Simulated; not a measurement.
# BiBrO (P4/nmm): the host for defect calculations

Aim: the runs on the perfect crystal BiBrO (P4/nmm) that a defect calculation needs first.

Main program and level: unnamed code; plane-wave PAW DFT, PBEsol; single point of the host's primitive cell on a dense mesh, in the first sound run; inputs show where later runs differ.

This is a report of a sequence of runs, with most program output left out.

## 1. Set-up

The structure is tetragonal, space group P4/nmm (No. 129). The conventional cell has a = 3.905 Å, b = 3.905 Å, c = 8.339 Å, α = 90.00°, β = 90.00°, γ = 90.00°. Nearest to Bi lie 4 O at 2.32 Å and 4 Br at 3.16 Å. Br has 4 Bi at 3.16 Å nearest. Nearest to O lie 4 Bi at 2.32 Å. Farther neighbours and most contacts between anions are not listed.

## 2. Primitive cell on a dense mesh

A dense mesh gives the host's converged energy, against which the supercell's sampling is tested.

File dense/input.yaml:

```yaml
crystal:
  lattice:
    - [3.9050752115, 0.0, 0.0]
    - [0.0, 3.9050752115, 0.0]
    - [0.0, 0.0, 8.3389977327]
  atoms:
    - { symbol: Bi, position: [0.0, 0.5, 0.849602579] }
    - { symbol: Bi, position: [0.5, 0.0, 0.150397421] }
    - { symbol: Br, position: [0.5, 0.0, 0.6641212579] }
    - { symbol: Br, position: [0.0, 0.5, 0.3358787421] }
    - { symbol: O, position: [0.0, 0.0, 0.0] }
    - { symbol: O, position: [0.5, 0.5, 0.0] }
basis:
  ecutwfc: 420
  xc_grid: 2
hamiltonian:
  xc: pbesol
kpoints:
  mp_grid: { grid: [7, 7, 4] }
scf:
  occupations: { method: fermi_dirac, width: 0.01 }
  max_iter: 80
```

The run is started by

```sh
dft run input.yaml --threads 4 --pin off --max-ram 7536MiB --backend cpu --events-out ev --progress --plain --runs-dir out
```

Run time: 4.1 s. Hardware: 4 threads of Intel Xeon Platinum 8559C (Emerald Rapids), shared host; peak memory 0.53 GiB.

## 3. Self-consistent run

This step: plane-wave PAW DFT, PBEsol; single point of the defect-free supercell, a test of its k-points.

System of this step: BiBrO (P4/nmm). The cell holds 48 atoms: 16 Bi, 16 Br and 16 O. Cell: a = 11.045 Å, b = 11.045 Å, c = 8.339 Å, α = 90.0°, β = 90.0°, γ = 90.0°.

File pristine.sampling/input.yaml:

```yaml
crystal:
  lattice:
    - [7.8101504229, 7.8101504229, 0.0]
    - [-7.8101504229, 7.8101504229, 0.0]
    - [0.0, 0.0, 8.3389977327]
  atoms:
    - { symbol: Bi, position: [0.125, 0.125, 0.849602579] }
    - { symbol: Bi, position: [0.375, 0.375, 0.849602579] }
    - { symbol: Bi, position: [0.125, 0.375, 0.150397421] }
    - { symbol: Bi, position: [0.375, 0.125, 0.150397421] }
    - { symbol: Br, position: [0.125, 0.375, 0.6641212579] }
    - { symbol: Br, position: [0.375, 0.125, 0.6641212579] }
    - { symbol: Br, position: [0.125, 0.125, 0.3358787421] }
    - { symbol: Br, position: [0.375, 0.375, 0.3358787421] }
[... 36 atom lines left out ...]
    - { symbol: O, position: [0.5, 0.5, 0.0] }
    - { symbol: O, position: [0.75, 0.75, 0.0] }
    - { symbol: O, position: [0.5, 0.75, 0.0] }
    - { symbol: O, position: [0.75, 0.5, 0.0] }
basis:
  ecutwfc: 420
  xc_grid: 2
hamiltonian:
  xc: pbesol
kpoints:
  mp_grid: { grid: [1, 1, 1] }
scf:
  occupations: { method: fermi_dirac, width: 0.01 }
  max_iter: 80
```

Elapsed: 3.6 s, on 4 threads; peak memory 1.2 GiB.

This step gave:

* energy over dense mesh: 0.03462 eV/atom

## 4. Defect free supercell relaxed from its symmetric sites

This cell, the one that will hold the defects, is built from the relaxed host. Its coarser k-points can move the atoms a little, so it is relaxed from the symmetric sites, as the reference for the test of stability.

This step: plane-wave PAW DFT, PBEsol; relaxation of the defect-free supercell from its symmetric sites.

pristine.symmetric/input.yaml, as its differences from pristine.sampling/input.yaml of step 3:

```diff
@@ -64 +64,12 @@
   max_iter: 80
+output:
+  forces: true
+relax:
+  f_tol: 0.01
+  max_steps: 60
+  escape_saddle: false
+checkpoint:
+  write: "../pristine.symmetric.run"
+  compress: false
+  write_wavefunctions: false
+  write_every: 100000
```

It took 10 s on 4 threads; peak memory 1.2 GiB; 35 s of CPU time.

The steps of the relaxation:

```csv
step,energy less that of the first step (eV),largest force component (eV/Å)
1,0.0000,0.1372
2,-0.0077,0.1720
3,-0.0237,0.0045
4,-0.0237,0.0044
```

The run keeps the 128 symmetry operations that it works with, so distortions that break them were not tested.

The atoms that moved most (Å):

```csv
atom,dx,dy,dz,length
Br6,0.000,0.000,-0.023,0.023
Br5,0.000,0.000,-0.023,0.023
Br18,0.000,0.000,-0.023,0.023
Br17,0.000,0.000,-0.023,0.023
Br30,0.000,0.000,-0.023,0.023
Br29,0.000,0.000,-0.023,0.023
Br41,0.000,0.000,-0.023,0.023
Br42,0.000,0.000,-0.023,0.023
```

The relaxation ends 0.5 meV an atom lower, with a largest force component of 0.0044 eV/Å.

## 5. Defect free supercell relaxed from displaced atoms

This step: plane-wave PAW DFT, PBEsol; relaxation of the defect-free supercell from random displacements, a test of the host's stability.

pristine.rattled/input.yaml, as its differences from pristine.symmetric/input.yaml of step 4:

```diff
@@ -68,6 +68,6 @@
   f_tol: 0.01
-  max_steps: 60
-  escape_saddle: false
+  max_steps: 120
+  random_displacement: { amplitude: 0.08, seed: 57 }
 checkpoint:
-  write: "../pristine.symmetric.run"
+  write: "../pristine.rattled.run"
   compress: false
```

Elapsed: 16 s, on 4 threads; peak memory 1.2 GiB.

The steps of the relaxation:

```csv
step,energy less that of the first step (eV),largest force component (eV/Å)
1,0.0000,1.3587
2,-0.3787,1.2048
3,-1.0754,0.0477
4,-1.0755,0.0480
5,-1.0767,0.0047
6,-1.0767,0.0047
```

The atoms that moved most (Å, from the sites as typed, ahead of the random displacement, the mean shift of all atoms taken out):

```
atom     dx      dy      dz  length
Br43  0.000   0.000   0.023   0.023
Br31  0.000   0.000   0.023   0.023
Br32  0.000   0.000   0.023   0.023
 Br8  0.000  -0.001   0.023   0.023
Br18  0.000   0.000  -0.023   0.023
 Br7  0.000   0.000   0.023   0.023
Br41  0.000   0.000  -0.023   0.023
Br42  0.000   0.001  -0.023   0.023
```

The relaxation ends 22 meV an atom lower than the displaced start, with a largest force component of 0.0047 eV/Å.

## 6. Outcome

```json
{
 "supercell relaxed in its symmetry less the displaced and relaxed one": "0.000 eV",
 "energy an atom at the zone centre alone less that on the dense mesh": "0.035 eV"
}
```

In words: Step 4: First to last step the energy falls by 0.024 eV; the largest move, 0.023 Å, is that of Br5 and 15 other atoms alike. Step 5: The energy fell by 1.077 eV from the randomly displaced start; against the sites as typed, Br43 ends farthest off, by 0.02 Å, once the mean shift is taken out. The displaced cell ends within 0.01 eV of the symmetric one relaxed in its symmetry, so no lower structure shows in this supercell. All at zero temperature.

[Logs are printed without paths, hosts, clocks, repeated set-up lines and the standing remarks that a program may print on its own settings, such as how far it seeks lower states.]

[Hosts, paths, dates, database ids (printed as entryN), source tags and the programs' standing remarks are cut or masked in the printed files.]

[Runs of the host that timed out are not shown.]

[For some hosts the program warned that the k-mesh of the response run may be too coarse for force constants and the static dielectric constant; such warnings are not always shown.]

[The program warned that the k-mesh of a response run behind this text may be too coarse: force constants, and the static dielectric constant and all else formed from them, are not shown converged.]
